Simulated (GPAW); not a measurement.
**MgTe (P6_3mc): changed settings of a GW run in GPAW**

Aim: change inputs of a GW run on MgTe (P6_3mc) and see what moves.

Method: PBE and many-body steps on it, plane waves, in GPAW 26.7.0.

## Step 1: The starting structure

The structure is hexagonal, space group P6_3mc (No. 186). Conventional cell: a = 4.520 Å, b = 4.520 Å, c = 7.330 Å, α = 90.00°, β = 90.00°, γ = 120.00°. Nearest to Mg lie 4 Te at 2.74 to 2.82 Å. Te has 4 Mg at 2.74 to 2.82 Å nearest. Farther neighbours and most contacts between anions are not listed.

Structure file:

```cif
data_structure
_symmetry_space_group_name_H-M 'P 1'
_symmetry_Int_Tables_number 1
_cell_length_a 4.5200
_cell_length_b 4.5200
_cell_length_c 7.3300
_cell_angle_alpha 90.000
_cell_angle_beta 90.000
_cell_angle_gamma 120.000
_cell_volume 129.69
loop_
_atom_site_label
_atom_site_type_symbol
_atom_site_fract_x
_atom_site_fract_y
_atom_site_fract_z
_atom_site_occupancy
Mg1 Mg 0.33333 0.66667 0.00000 1
Mg2 Mg 0.66667 0.33333 0.50000 1
Te3 Te 0.33333 0.66667 0.38500 1
Te4 Te 0.66667 0.33333 0.88500 1
```

The cell and positions come from the Crystallography Open Database and are kept as given unless a step says otherwise. Spin-orbit coupling is left out unless a step names it.

## Step 2: Base

This step: GPAW 26.7.0; G0W0 on PBE, plane waves, PAW.

Now the one-shot GW correction: screening in the RPA, then the self-energy of the levels asked for.

File run.py:

```python
import json
import numpy as np
from gpaw.mpi import world
from gpaw.response.g0w0 import G0W0

gw = G0W0('full.gpw',
    filename='gw',
    kpts=[0],
    bands=(14, 18),
    ecut=24,
    nbands=34,
    integrate_gamma='WS',
    ppa=True)
gw.calculate()
res = {mode: {k: v for k, v in r.items() if k != 'sigma_eskwn'}
       for mode, r in gw.all_results.items()}

if world.rank == 0:
    with open('result.json', 'w') as f:
        json.dump(res, f, default=lambda x: x.tolist())
```

Started as:

```bash
> mpirun -n 4 gpaw python run.py
```

Numbers of over 12 decimals in the logs are rounded to 6 here.

Log:

```text
Using integrator: PointIntegrator
FrequencyGridDescriptor(from 0.000+0.000j to 0.000+27.211j eV, 2 points)
Nonperiodic BCs:  [False False False]
Using integrator: PointIntegrator
FrequencyGridDescriptor(from 0.000+0.000j to 0.000+27.211j eV, 2 points)
Nonperiodic BCs:  [False False False]
  ___  _ _ _
 |   || | | |
 | | || | | |
 |__ ||_____|
 |___|

BZ k-points: Symmetries present (total): 6

  [... matrices ...]
18 k-points: 3 x 3 x 2 Monkhorst-Pack grid + [0.000000,0.000000,1/4]
6 k-points in the irreducible part of the Brillouin zone
       k-points in crystal coordinates                weights
   0:     0.00000000    0.00000000    0.00000000          1/18
   1:     0.00000000    0.00000000    0.50000000          1/18
   2:     0.33333333    0.00000000    0.00000000          6/18
   3:     0.33333333    0.00000000    0.50000000          6/18
   4:     0.33333333    0.33333333    0.00000000          2/18
   5:     0.33333333    0.33333333    0.50000000          2/18

Distributing spins, k-points and bands (1 x 1 x 4) over 4 processes
Number of blocks: 1

Quasi particle states:
k-points (IBZ indices): [0]
Band range: (14, 18)
  [... matrices ...]
Computational parameters:
Plane wave cut-off: 24 eV
Number of bands: 34
Coulomb cutoff: None
Broadening: 0.1 eV

fxc modes: GW
Kernel: RPA
Using Godby-Needs plasmon-pole approximation:
  Fitting energy: i*E0, E0 = 1.000 Hartree
Summing all q:

Calculating screened Coulomb potential
No Coulomb truncation
FrequencyGridDescriptor(from 0.000+0.000j to 0.000+27.211j eV, 2 points)
Removing empty qpoint cache files...

Calculating chi0 body with:
    Ground state adapter containing:
    Number of spins: 1
    Number of kpoints: 18
    Number of irreducible kpoints: 6
    Number of completely occupied states: 16
    Number of partially occupied states: 16
    Occupied states memory: 5.0625 M / cpu

    Linear response parametrization:
    q_c: [0.0, 0.0, 0.0]
    Number of frequency points: 2
    Planewave cutoff: 24.0
    Number of bands: 34
    Number of planewaves: 35
    Broadening (eta): 1e-06
    comm.size: 4
    kncomm.size: 4
    blockcomm.size: 1

    Memory estimate of potentially large arrays:
        chi0_wGG: 0.037384 M / cpu
Integrating chi0 body.

Symmetries of q_c:
    Direct symmetries (Uq -> q): 6
    Indirect symmetries (TUq -> q): 6
In total 12 allowed symmetries.

  [... matrices ...]
6 groups of equivalent kpoints. 66.666667% reduction.

Integral kind: response function
Integrating chi0 head and wings.

Symmetries of q_c:
    Direct symmetries (Uq -> q): 6
    Indirect symmetries (TUq -> q): 6
In total 12 allowed symmetries.

  [... matrices ...]
6 groups of equivalent kpoints. 66.666667% reduction.

Integral kind: response function wings

Calculating chi0 body with:
    Ground state adapter containing:
    Number of spins: 1
    Number of kpoints: 18
    Number of irreducible kpoints: 6
    Number of completely occupied states: 16
    Number of partially occupied states: 16
    Occupied states memory: 5.0625 M / cpu

[... the further q-points ...]

Results:
f:      Occupation numbers
eps:     KS-eigenvalues [eV]
vxc:     KS vxc [eV]
exx:     Exact exchange [eV]
sigma:   Self-energies [eV]
dsigma:  Self-energy derivatives
Z:       Renormalization factors
qp:      QP-energies [eV]

k-point 0 (0): (0.000, 0.000, 0.000)                GW
band       f     eps     vxc     exx   sigma  dsigma       Z      qp
                                                                   GW
  14   1.000   2.342 -13.620 -15.947   2.466  -0.242   0.805   2.454
  15   1.000   2.493 -13.586 -15.712   2.342  -0.240   0.806   2.667
  16   0.000   5.066 -10.858  -6.925  -2.541  -0.219   0.820   6.208
  17   0.000   5.412  -9.889  -5.921  -2.511  -0.224   0.817   6.603
```

Elapsed: 5.1 s, on 4 MPI ranks of Arm Neoverse V2, shared host; peak memory 0.98 GiB.

This step gave:

```
G0W0 gap on the points computed              : 3.541 eV
least direct G0W0 gap on the computed points : 3.541 eV
Z at the valence top                         : 0.8063
Z at the conduction bottom                   : 0.8204
starting gap on the mesh                     : 2.573 eV
k of the valence top                         : 0, 0, 0
k of the conduction bottom                   : 0, 0, 0
```

The gap on the mesh goes from 2.57 eV to 3.54 eV, a correction of +0.97 eV.

## Step 3: Unknown kernel

This step: G0W0 with a vertex from the B3LYP kernel on PBE, plane waves, PAW.

Edit run.py of step 2 so:

```diff
@@ -9,6 +9,7 @@
     bands=(14, 18),
-    ecut=24,
-    nbands=34,
+    ecut=32,
+    nbands=53,
     integrate_gamma='WS',
-    ppa=True)
+    ppa=True,
+    xc='B3LYP')
 gw.calculate()
```

Started as:

```bash
> mpirun -n 4 gpaw python run.py
```

Log:

```text
Using integrator: PointIntegrator
FrequencyGridDescriptor(from 0.000+0.000j to 0.000+27.211j eV, 2 points)
Nonperiodic BCs:  [False False False]
Using integrator: PointIntegrator
FrequencyGridDescriptor(from 0.000+0.000j to 0.000+27.211j eV, 2 points)
Nonperiodic BCs:  [False False False]

--- the script ended with ---
AttributeError: 'XCFlags' object has no attribute 'xc'
```

Run time: 12 s. Hardware: 4 MPI ranks; peak memory 0.59 GiB.

The run stopped with an error after 12 s.

The program's words: AttributeError: 'XCFlags' object has no attribute 'xc'

The fault put into this input: unknown kernel.

## Step 4: The runs together

Times are wall times on 4 MPI ranks of Arm Neoverse V2, shared host, good to a factor of about two.

```
 run   mesh  bands  screening cutoff (eV)  DFT gap (eV)  gap on the mesh (eV)  direct (eV)   time
base  3×3×2     34                     24         2.573                 3.541        3.541  5.1 s
```

## Step 5: What came out

```
base         : 3.541 eV
known limits : not at the basis limit; no spin-orbit coupling; coarse k mesh
```

Bands and cutoff are finite, so the gap is not at the basis limit. The miss can reach some tenths of an eV and take either sign; the mesh is an error of its own. These stock PAW sets were not made for GW; the filled d or f shell of Te lies in the frozen core, which bears on start and correction. In the G0W0 run levels were corrected at 1 k point alone, so a gap called «on the mesh» is the least over those, and an edge elsewhere would be missed. The 3×3×2 mesh is coarse for this cell, which bears on the long-range parts of exchange and screening. Mesh or cutoff lie under what a gap needs, so these runs test behaviour and cost; their gaps are not to be quoted. The many-body steps are scalar-relativistic: spin-orbit coupling is not in them.

[Paths, hosts, dates, memory and timing lines, banners, echoed tables and standing remarks are left out of the program output.]

[Logs are printed without paths, hosts, clocks, repeated set-up lines and the standing remarks that a program may print on its own settings, such as how far it seeks lower states.]

[Runs of the session that timed out or met a known fault of the program may be left out.]

[Hosts, paths, dates, database ids (printed as entryN), source tags and the programs' standing remarks are cut or masked in the printed files.]
